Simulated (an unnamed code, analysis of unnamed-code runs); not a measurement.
# Moving an added hole between O sites in B2O3 (Cmc2_1), part 2 of 3

Question: does an added hole stay on the O atom where it is started in B2O3 (Cmc2_1), and if so, how high is the barrier for a hop to another O site nearby? Model: a cell of 80 host atoms.

unnamed code; plane-wave PAW DFT, PBEsol+U; relaxation of all atoms of a supercell at fixed charge in a uniform background; PAW set soft_1.

So far. Step 2 (The cell without the carrier): The largest displacement from an ideal site is 0.079 Å.

## Step 3: The hole on the first site

The nearest neighbour or neighbours of the site start displaced and the site's starting moment is changed by the carrier's spin, since a carrier doesn't trap itself in the undistorted lattice.

File A.relax/input.yaml:

```yaml
crystal:
  lattice:
    - [7.82436686, -4.62351441, 0.0]
    - [7.82436686, 4.62351441, 0.0]
    - [0.0, 0.0, 8.26785375]
  atoms:
    - { symbol: B, position: [0.005711, 0.161421, 0.28338] }
    - { symbol: B, position: [0.495525, 0.337166, 0.033384] }
    - { symbol: B, position: [0.16272, 0.004429, 0.033389] }
    - { symbol: B, position: [0.338518, 0.494167, 0.283387] }
    - { symbol: O, position: [0.385338, 0.114593, 0.254966] }
    - { symbol: O, position: [0.115885, 0.384011, 0.004974] }
    - { symbol: O, position: [0.457387, 0.328367, 0.207017] }
    - { symbol: O, position: [0.043853, 0.170234, 0.457007] }
    - { symbol: O, position: [0.329705, 0.456022, 0.457014] }
    - { symbol: O, position: [0.171527, 0.042593, 0.207007] }
    - { symbol: B, position: [0.005706, 0.161414, 0.783383] }
    - { symbol: B, position: [0.472772, 0.330008, 0.539561] }
    - { symbol: B, position: [0.162711, 0.004427, 0.533378] }
    - { symbol: B, position: [0.338518, 0.494161, 0.783392] }
    - { symbol: O, position: [0.385348, 0.11457, 0.754971] }
    - { symbol: O, position: [0.115903, 0.384002, 0.504992] }
    - { symbol: O, position: [0.457373, 0.328356, 0.707015] }
    - { symbol: O, position: [0.043851, 0.170229, 0.957007] }
    - { symbol: O, position: [0.329707, 0.456001, 0.957014] }
    - { symbol: O, position: [0.171515, 0.042581, 0.707007] }
    - { symbol: B, position: [0.005727, 0.661393, 0.283377] }
    - { symbol: B, position: [0.495493, 0.837196, 0.033391] }
    - { symbol: B, position: [0.162733, 0.504389, 0.033387] }
    - { symbol: B, position: [0.338503, 0.994208, 0.283385] }
    - { symbol: O, position: [0.385287, 0.614604, 0.254976] }
    - { symbol: O, position: [0.115913, 0.884019, 0.004985] }
    - { symbol: O, position: [0.457334, 0.828388, 0.207012] }
    - { symbol: O, position: [0.043892, 0.670202, 0.45701] }
    - { symbol: O, position: [0.329687, 0.956062, 0.457006] }
    - { symbol: O, position: [0.171542, 0.542515, 0.207013] }
    - { symbol: B, position: [0.00575, 0.661392, 0.783393] }
    - { symbol: B, position: [0.495489, 0.837194, 0.533387] }
    - { symbol: B, position: [0.16273, 0.504401, 0.533384] }
    - { symbol: B, position: [0.338504, 0.994194, 0.783383] }
    - { symbol: O, position: [0.385314, 0.614578, 0.754994] }
    - { symbol: O, position: [0.115924, 0.884, 0.50498] }
    - { symbol: O, position: [0.45732, 0.828385, 0.707005] }
    - { symbol: O, position: [0.043912, 0.67021, 0.95701] }
    - { symbol: O, position: [0.329691, 0.956064, 0.957006] }
    - { symbol: O, position: [0.171543, 0.542535, 0.707012] }
    - { symbol: B, position: [0.505749, 0.161393, 0.28339] }
    - { symbol: B, position: [0.995475, 0.337207, 0.033382] }
    - { symbol: B, position: [0.662735, 0.004381, 0.033387] }
    - { symbol: B, position: [0.838472, 0.494213, 0.283388] }
    - { symbol: O, position: [0.885341, 0.114565, 0.254976] }
    - { symbol: O, position: [0.615906, 0.384005, 0.004973] }
    - { symbol: O, position: [0.957321, 0.328402, 0.207008] }
    - { symbol: O, position: [0.543891, 0.170198, 0.457015] }
    - { symbol: O, position: [0.829672, 0.456066, 0.457014] }
    - { symbol: O, position: [0.671554, 0.04253, 0.207012] }
    - { symbol: B, position: [0.505751, 0.161379, 0.783385] }
    - { symbol: B, position: [0.995481, 0.337208, 0.533386] }
    - { symbol: B, position: [0.662736, 0.004385, 0.533392] }
    - { symbol: B, position: [0.838495, 0.494202, 0.783388] }
    - { symbol: O, position: [0.88531, 0.114589, 0.75498] }
    - { symbol: O, position: [0.615908, 0.384002, 0.504991], spin: 1.0 }
    - { symbol: O, position: [0.957325, 0.328389, 0.707007] }
    - { symbol: O, position: [0.543898, 0.170192, 0.957011] }
    - { symbol: O, position: [0.829671, 0.456058, 0.957012] }
    - { symbol: O, position: [0.671558, 0.042532, 0.707011] }
    - { symbol: B, position: [0.505694, 0.661417, 0.283386] }
    - { symbol: B, position: [0.995529, 0.837179, 0.033386] }
    - { symbol: B, position: [0.662697, 0.504423, 0.033384] }
    - { symbol: B, position: [0.838524, 0.994164, 0.283381] }
    - { symbol: O, position: [0.885298, 0.61461, 0.254985] }
    - { symbol: O, position: [0.615908, 0.883992, 0.004983] }
    - { symbol: O, position: [0.957384, 0.828352, 0.207007] }
    - { symbol: O, position: [0.54384, 0.670225, 0.457011] }
    - { symbol: O, position: [0.829715, 0.956011, 0.457007] }
    - { symbol: O, position: [0.671502, 0.542574, 0.207012] }
    - { symbol: B, position: [0.505703, 0.66142, 0.783391] }
    - { symbol: B, position: [0.995525, 0.837176, 0.533382] }
    - { symbol: B, position: [0.66987, 0.527162, 0.539562] }
    - { symbol: B, position: [0.838517, 0.994168, 0.783392] }
    - { symbol: O, position: [0.885328, 0.614597, 0.755011] }
    - { symbol: O, position: [0.615916, 0.883983, 0.505011] }
    - { symbol: O, position: [0.957387, 0.828367, 0.70701] }
    - { symbol: O, position: [0.543849, 0.670231, 0.957008] }
    - { symbol: O, position: [0.829707, 0.956011, 0.957009] }
    - { symbol: O, position: [0.67152, 0.542588, 0.707008] }
total_charge: 1
basis:
  ecutwfc: 420
  xc_grid: 2
hamiltonian:
  xc: pbesol
  hubbard:
    sites: [{ species: O, l: p, u_eff: 7.0 }]
    projectors: ortho-atomic
  pseudopotentials: { kind: paw, paw: { folder: soft_1 }, xc_functional: pbe }
kpoints:
  mp_grid: { grid: [1, 1, 1] }
magnetization:
  spin_polarized: true
  initial_magnetization: 1
  spin_locking: { lock_magnetization: hard }
scf:
  occupations: { method: fermi_dirac, width: 0.01 }
  max_iter: 120
  lower_state_search: "off"
output:
  forces: true
relax:
  f_tol: 0.015
  max_steps: 70
  escape_saddle: false
checkpoint:
  write: "../A.relax.run"
  compress: false
  write_wavefunctions: true
  write_every: 100000
```

On the command line:

```sh
$ dft run input.yaml --threads 8 --pin off --max-ram 18841MiB --backend cpu --events-out ev --progress --plain --runs-dir out
```

Numbers of over 12 decimals in the logs are rounded to 6 here.

Output:

```text
[...]
Crystal: 80 atoms, lattice volume = 598.197 Å³
Basis set: ecut = 420 eV, 11727 PW (Γ), exchange–correlation on 128×128×120 points (8 copies of the dense FFT grid, shifted against one another)
Bands: 272, of which v1, the nominal top of the filled ones, is band 192 counted from 1 (191 counted from 0)
Symmetry: 1 space group operations
[...]
k-points: 1
[...]
Starting moments: Σ|m| = 1 μB on 1 of 80 sites
[...]
SCF iter   1: F=—  HF=-31741.365452 eV  |F-HF|=—  |Δ(HF+E_count)|=         —  Δρ=7.83e-2 (↑7.69e-2 ↓7.83e-2)  dr2=1.08e2  dr2_m=4.12e-1  M=1.000 μB ∫|m|=1.169 μB  β_m=0.30  ethr=3.10e-3  ⟨swp⟩=6.0  Hψ=2236  notcnv=0  defer=40
[...]
spin=Collinear: Resta preconditioning applied to the charge; magnetization (m = ρ↑ − ρ↓) channel mixes plain (no charge-response kernel on spin).
SCF iter   2: F=—  HF=-31735.095307 eV  |F-HF|=—  |Δ(HF+E_count)|=    6.27e0  Δρ=4.31e-2 (↑4.16e-2 ↓4.31e-2)  dr2=3.31e1  dr2_m=2.28e-1  M=1.000 μB ∫|m|=1.143 μB  β_m=0.50  ethr=3.10e-3  ⟨swp⟩=2.0  Hψ=982  notcnv=0  defer=152
[...]
SCF iter  13: F=-31741.604507 eV  HF=-31741.604507 eV  |F-HF|=4.18e-7  |Δ(HF+E_count)|=   3.80e-5  Δρ=9.56e-6 (↑3.88e-6 ↓9.56e-6)  dr2=3.34e-7  dr2_m=1.12e-7  M=1.000 μB ∫|m|=1.087 μB  ethr=2.38e-10  ⟨swp⟩=1.0  Hψ=1790  notcnv=0
SCF 1 converged in 13 iterations: F = -31741.604507 eV  dr2 = 3.34e-7
[...]
relax step   1: F+E_penalty+E_count = -31741.60450722 eV  Δ(F+E_penalty+E_count) = +0.000e0 eV  max|allowed force component| = 1.770e0 eV/Å  Δτ_max = 0.0000 Å  (13 SCF iters, dr2 threshold 5.63e-6 eV, accepted)
[...]
relax step   2: F+E_penalty+E_count = -31741.92671882 eV  Δ(F+E_penalty+E_count) = -3.222e-1 eV  max|allowed force component| = 9.831e-1 eV/Å  Δτ_max = 0.0307 Å  (5 SCF iters, dr2 threshold 1.00e-4 eV, accepted)
relax step   3: F+E_penalty+E_count = -31742.05789715 eV  Δ(F+E_penalty+E_count) = -1.312e-1 eV  max|allowed force component| = 1.370e-1 eV/Å  Δτ_max = 0.0483 Å  (5 SCF iters, dr2 threshold 6.04e-5 eV, accepted)
relax step   4: F+E_penalty+E_count = -31742.06169254 eV  Δ(F+E_penalty+E_count) = -3.795e-3 eV  max|allowed force component| = 9.717e-2 eV/Å  Δτ_max = 0.0058 Å  (9 SCF iters, dr2 threshold 1.17e-6 eV, accepted)
relax step   5: F+E_penalty+E_count = -31742.03533562 eV  Δ(F+E_penalty+E_count) = +2.636e-2 eV  max|allowed force component| = 4.422e-1 eV/Å  Δτ_max = 0.0365 Å  (17 SCF iters, dr2 threshold 5.90e-7 eV, rejected (line search))
relax step   6: F+E_penalty+E_count = -31742.06344191 eV  Δ(F+E_penalty+E_count) = -1.749e-3 eV  max|allowed force component| = 4.718e-2 eV/Å  Δτ_max = 0.0076 Å  (18 SCF iters, accepted)
relax step   7: F+E_penalty+E_count = -31742.06418042 eV  Δ(F+E_penalty+E_count) = -7.385e-4 eV  max|allowed force component| = 9.328e-2 eV/Å  Δτ_max = 0.0071 Å  (14 SCF iters, dr2 threshold 5.25e-7 eV, accepted)
relax step   8: F+E_penalty+E_count = -31742.02588321 eV  Δ(F+E_penalty+E_count) = +3.830e-2 eV  max|allowed force component| = 3.814e-1 eV/Å  Δτ_max = 0.1469 Å  (22 SCF iters, dr2 threshold 2.05e-6 eV, rejected (line search))
relax step   9: F+E_penalty+E_count = -31742.08547136 eV  Δ(F+E_penalty+E_count) = -2.129e-2 eV  max|allowed force component| = 3.132e-1 eV/Å  Δτ_max = 0.0717 Å  (36 SCF iters, accepted)
relax step  10: F+E_penalty+E_count = -31742.09720113 eV  Δ(F+E_penalty+E_count) = -1.173e-2 eV  max|allowed force component| = 9.203e-2 eV/Å  Δτ_max = 0.0731 Å  (14 SCF iters, dr2 threshold 9.81e-5 eV, accepted)
relax step  11: F+E_penalty+E_count = -31741.96431019 eV  Δ(F+E_penalty+E_count) = +1.329e-1 eV  max|allowed force component| = 7.558e-1 eV/Å  Δτ_max = 0.1103 Å  (19 SCF iters, dr2 threshold 7.31e-7 eV, rejected (line search))
relax step  12: F+E_penalty+E_count = -31742.08842398 eV  Δ(F+E_penalty+E_count) = +8.777e-3 eV  max|allowed force component| = 2.952e-1 eV/Å  Δτ_max = 0.0540 Å  (13 SCF iters, rejected (line search))
relax step  13: F+E_penalty+E_count = -31742.05772718 eV  Δ(F+E_penalty+E_count) = +3.947e-2 eV  max|allowed force component| = 7.707e-1 eV/Å  Δτ_max = 0.0270 Å  (15 SCF iters, rejected (line search))
relax step  14: F+E_penalty+E_count = -31742.10035143 eV  Δ(F+E_penalty+E_count) = -3.150e-3 eV  max|allowed force component| = 2.357e-2 eV/Å  Δτ_max = 0.0099 Å  (11 SCF iters, accepted)
SCF iter   1: F=—  HF=-31742.098953 eV  |F-HF|=—  |Δ(HF+E_count)|=         —  Δρ=3.06e-4 (↑1.23e-4 ↓3.06e-4)  dr2=2.99e-4  dr2_m=1.20e-4  M=1.000 μB ∫|m|=1.091 μB  β_m=0.30  ethr=7.55e-7  ⟨swp⟩=4.0  Hψ=1266  notcnv=0  defer=152
[...]
SCF iter   8: F=-31742.100525 eV  HF=-31742.100525 eV  |F-HF|=9.53e-9  |Δ(HF+E_count)|=   5.18e-6  Δρ=2.47e-6 (↑2.19e-6 ↓2.47e-6)  dr2=9.14e-8  dr2_m=2.23e-9  M=1.000 μB ∫|m|=1.092 μB  ethr=2.61e-11  ⟨swp⟩=2.0  Hψ=2061  notcnv=0
SCF 15 converged in 8 iterations: F = -31742.100525 eV  dr2 = 9.14e-8
relax step  15: F+E_penalty+E_count = -31742.10052499 eV  Δ(F+E_penalty+E_count) = -1.736e-4 eV  max|allowed force component| = 1.443e-2 eV/Å  Δτ_max = 0.0032 Å  (8 SCF iters, accepted)
NSCF: frozen V_eff on 1 k-points
[...]
SCF converged after 8 iterations
Stability checked in part: among states of this total moment the steps that led to this state did not find it unstable. No probe was made; neither looks for a lower state of another moment (fixed_total_moment; see scf.lower_state_search)
Magnetization: 1.0000 μB (192.0000 up, 191.0000 down)
Absolute magnetization: 1.0915 μB (∫|ρ↑−ρ↓|, with the PAW one-centre terms)
[...]
Per-site moments (μB) at R_I (Å): [(-8.155204527329811e-6, 0.567369), (-2.352295870642917e-5, 0.565439), (-9.024033784819242e-7, 0.565192), [... 77 left out ...]
Free energy (F): -31742.100525 eV
[...]
Internal energy: -31742.100525 eV  (E = F + TS)
E sigma→0 (E₀):  -31742.100525 eV
Fermi energy:    5.495579 (↑ 8.955823, ↓ 5.492402) eV
[...]
--- Forces (eV/Å), atoms counted from 1 ---
  atom   1  B      0.00194516    -0.00407533    -0.00241705
  atom   2  B     -0.00109075     0.00002800     0.00310314
  [... 5 atoms left out ...]
  atom   8  O      0.00139128     0.00165652     0.00427928
  [... 35 atoms left out ...]
  atom  44  B      0.00380984    -0.00156198    -0.00030019
  [... 4 atoms left out ...]
  atom  49  O     -0.00662613     0.01236072     0.01110218
  [... 2 atoms left out ...]
  atom  52  B      0.00132887    -0.00120127    -0.00275009
  [... 3 atoms left out ...]
  atom  56  O     -0.00062777    -0.00542663     0.00597721
  atom  57  O      0.00058914     0.00258999     0.00069817
  [... 10 atoms left out ...]
  atom  68  O      0.00350006    -0.00209174     0.00030004
  [... 1 atom left out ...]
  atom  70  O     -0.00061798     0.00085253    -0.00022578
  [... 2 atoms left out ...]
  atom  73  B      0.00620183    -0.00153559    -0.00127016
  [... 6 atoms left out ...]
  atom  80  O      0.00086996    -0.00922174    -0.01008195
  max |Σ_I F_I| component: 1.54e-4 eV/Å
--- Band table (eV) ---
[...]
Occupation matrices written to <dir>
--- Relaxed structure (15 steps of the walk, 10 accepted, 0 SCFs on fresh bases) ---
  F+E_penalty+E_count = -31742.10052499 eV   max|allowed force component| = 1.443e-2 eV/Å
  atoms:
    - { symbol: B, position: [0.005389, 0.161717, 0.283689] }
    - { symbol: B, position: [0.496063, 0.336878, 0.031883] }
    [... 5 atoms left out ...]
    - { symbol: O, position: [0.044043, 0.170987, 0.457612] }
    [... 35 atoms left out ...]
    - { symbol: B, position: [0.839919, 0.494657, 0.280024] }
    [... 4 atoms left out ...]
    - { symbol: O, position: [0.829426, 0.456418, 0.455970] }
    [... 2 atoms left out ...]
    - { symbol: B, position: [0.998647, 0.335129, 0.534647] }
    [... 3 atoms left out ...]
    - { symbol: O, position: [0.621122, 0.378791, 0.522505] }
    - { symbol: O, position: [0.958133, 0.328682, 0.707236] }
    [... 10 atoms left out ...]
    - { symbol: O, position: [0.544802, 0.669544, 0.457038] }
    [... 1 atom left out ...]
    - { symbol: O, position: [0.671733, 0.541723, 0.206499] }
    [... 2 atoms left out ...]
    - { symbol: B, position: [0.669558, 0.519288, 0.535216] }
    [... 6 atoms left out ...]
    - { symbol: O, position: [0.672966, 0.544141, 0.705835] }
```

Wall time 1.8 min (8 threads of Arm Neoverse V2, shared host); peak memory 1.3 GiB.

Step by step:

| step | energy less that of the first step (eV) | largest force component (eV/Å) |
| --- | --- | --- |
| 1 | 0.0000 | 1.7702 |
| 2 | -0.3222 | 0.9831 |
| 3 | -0.4534 | 0.1370 |
| 4 | -0.4572 | 0.0972 |
| 5 | -0.4308 | 0.4422 |
| 6 | -0.4589 | 0.0472 |
| 7 | -0.4597 | 0.0933 |
| 8 | -0.4214 | 0.3814 |
| 9 | -0.4810 | 0.3132 |
| 10 | -0.4927 | 0.0920 |
| 11 | -0.3598 | 0.7558 |
| 12 | -0.4839 | 0.2952 |
| 13 | -0.4532 | 0.7707 |
| 14 | -0.4958 | 0.0236 |
| 15 | -0.4960 | 0.0144 |

Relaxation steps 5, 8, 11, 12, 13 were tried and not accepted.

The atoms that moved most (Å):

| atom | dx | dy | dz | length |
| --- | --- | --- | --- | --- |
| O56 | 0.000 | -0.048 | 0.145 | 0.153 |
| B73 | -0.064 | -0.035 | -0.036 | 0.081 |
| B12 | 0.064 | -0.035 | -0.036 | 0.081 |
| O45 | 0.000 | 0.032 | 0.027 | 0.042 |
| B54 | 0.025 | -0.020 | 0.015 | 0.036 |
| O35 | 0.000 | -0.025 | -0.025 | 0.036 |
| B51 | -0.026 | -0.019 | 0.015 | 0.035 |
| B33 | -0.004 | 0.031 | 0.008 | 0.033 |

The moves above count from the input, in which the site's nearest neighbours were already displaced; the distances below compare with the cell without the carrier.

Distances from O56 without and with the hole:

| atom | without (Å) | with (Å) |
| --- | --- | --- |
| B12 | 1.37 | 1.54 |
| B73 | 1.37 | 1.54 |
| O80 | 2.41 | 2.34 |
| O17 | 2.41 | 2.34 |

The largest changes of the moments are 0.66 μB on O56, 0.02 μB on O80 and 0.02 μB on O17. The largest part sits on the chosen site.

## Step 4: The hole on the second site

The same start is made on the second site, to get the end of the hop.

File B.relax/input.yaml:

```yaml
crystal:
  lattice:
    - [7.82436686, -4.62351441, 0.0]
    - [7.82436686, 4.62351441, 0.0]
    - [0.0, 0.0, 8.26785375]
  atoms:
    - { symbol: B, position: [0.005711, 0.161421, 0.28338] }
    - { symbol: B, position: [0.495525, 0.337166, 0.033384] }
[... 41 atom lines left out ...]
    - { symbol: B, position: [0.839692, 0.500406, 0.254118] }
[... 4 atom lines left out ...]
    - { symbol: O, position: [0.829672, 0.456066, 0.457014], spin: 1.0 }
[... 6 atom lines left out ...]
    - { symbol: O, position: [0.615908, 0.384002, 0.504991] }
[... 11 atom lines left out ...]
    - { symbol: O, position: [0.54384, 0.670225, 0.457011] }
[... 4 atom lines left out ...]
    - { symbol: B, position: [0.635047, 0.511373, 0.545731] }
[... 6 atom lines left out ...]
    - { symbol: O, position: [0.67152, 0.542588, 0.707008] }
total_charge: 1
basis:
  ecutwfc: 420
  xc_grid: 2
hamiltonian:
  xc: pbesol
  hubbard:
    sites: [{ species: O, l: p, u_eff: 7.0 }]
    projectors: ortho-atomic
  pseudopotentials: { kind: paw, paw: { folder: soft_1 }, xc_functional: pbe }
kpoints:
  mp_grid: { grid: [1, 1, 1] }
magnetization:
  spin_polarized: true
  initial_magnetization: 1
  spin_locking: { lock_magnetization: hard }
scf:
  occupations: { method: fermi_dirac, width: 0.01 }
  max_iter: 120
  lower_state_search: "off"
output:
  forces: true
relax:
  f_tol: 0.015
  max_steps: 70
  escape_saddle: false
checkpoint:
  write: "../B.relax.run"
  compress: false
  write_wavefunctions: true
  write_every: 100000
```

Output:

```text
[...]
Crystal: 80 atoms, lattice volume = 598.197 Å³
Basis set: ecut = 420 eV, 11727 PW (Γ), exchange–correlation on 128×128×120 points (8 copies of the dense FFT grid, shifted against one another)
Bands: 272, of which v1, the nominal top of the filled ones, is band 192 counted from 1 (191 counted from 0)
Symmetry: 1 space group operations
[...]
k-points: 1
[...]
Starting moments: Σ|m| = 1 μB on 1 of 80 sites
[...]
SCF iter   1: F=—  HF=-31741.140244 eV  |F-HF|=—  |Δ(HF+E_count)|=         —  Δρ=7.86e-2 (↑7.75e-2 ↓7.86e-2)  dr2=1.10e2  dr2_m=4.08e-1  M=1.000 μB ∫|m|=1.229 μB  β_m=0.30  ethr=3.10e-3  ⟨swp⟩=6.0  Hψ=2139  notcnv=0  defer=79
[...]
F+E_penalty+E_count = -31741.25071582 eV   max|allowed force component| = 6.419e-3 eV/Å
  atoms:
    - { symbol: B, position: [0.007322, 0.160231, 0.282698] }
    - { symbol: B, position: [0.495203, 0.336540, 0.032388] }
[...]
- { symbol: B, position: [0.495318, 0.335121, 0.533133] }
[...]
- { symbol: B, position: [0.837190, 0.495420, 0.268418] }
[...]
- { symbol: O, position: [0.824468, 0.455956, 0.452877] }
[...]
- { symbol: B, position: [1.022166, 0.318495, 0.545685] }
    [... 3 atoms left out ...]
    - { symbol: O, position: [0.616428, 0.384343, 0.504426] }
    - { symbol: O, position: [0.961967, 0.325535, 0.707496] }
    [... 10 atoms left out ...]
    - { symbol: O, position: [0.540054, 0.671846, 0.458131] }
    [... 1 atom left out ...]
    - { symbol: O, position: [0.670717, 0.542994, 0.203879] }
    [... 2 atoms left out ...]
    - { symbol: B, position: [0.643866, 0.513780, 0.540770] }
    [... 6 atoms left out ...]
    - { symbol: O, position: [0.670324, 0.543961, 0.707088] }
[key lines of the parts left out:]
SCF converged after 6 iterations
Magnetization: 1.0000 μB (192.0000 up, 191.0000 down)
Free energy (F): -31741.250716 eV
Fermi energy:    5.189539 (↑ 8.274533, ↓ 5.185918) eV
```

Elapsed: 68 s, on 8 threads; peak memory 1.3 GiB; 8.4 min of CPU time.

Distances from O49 without and with the hole:

| atom | without (Å) | with (Å) |
| --- | --- | --- |
| B44 | 1.49 | 1.58 |
| B73 | 1.50 | 1.63 |
| B52 | 1.51 | 1.79 |
| O56 | 2.36 | 2.32 |

The largest changes of the moments are 0.68 μB on O49, 0.02 μB on O56 and 0.02 μB on O65. The largest part sits on the chosen site.

(Continued in part 3 of 3.)

[Logs are printed without paths, hosts, clocks, repeated set-up lines and the standing remarks that a program may print on its own settings, such as how far it seeks lower states.]

[Hosts, paths, dates, database ids (printed as entryN), source tags and the programs' standing remarks are cut or masked in the printed files.]
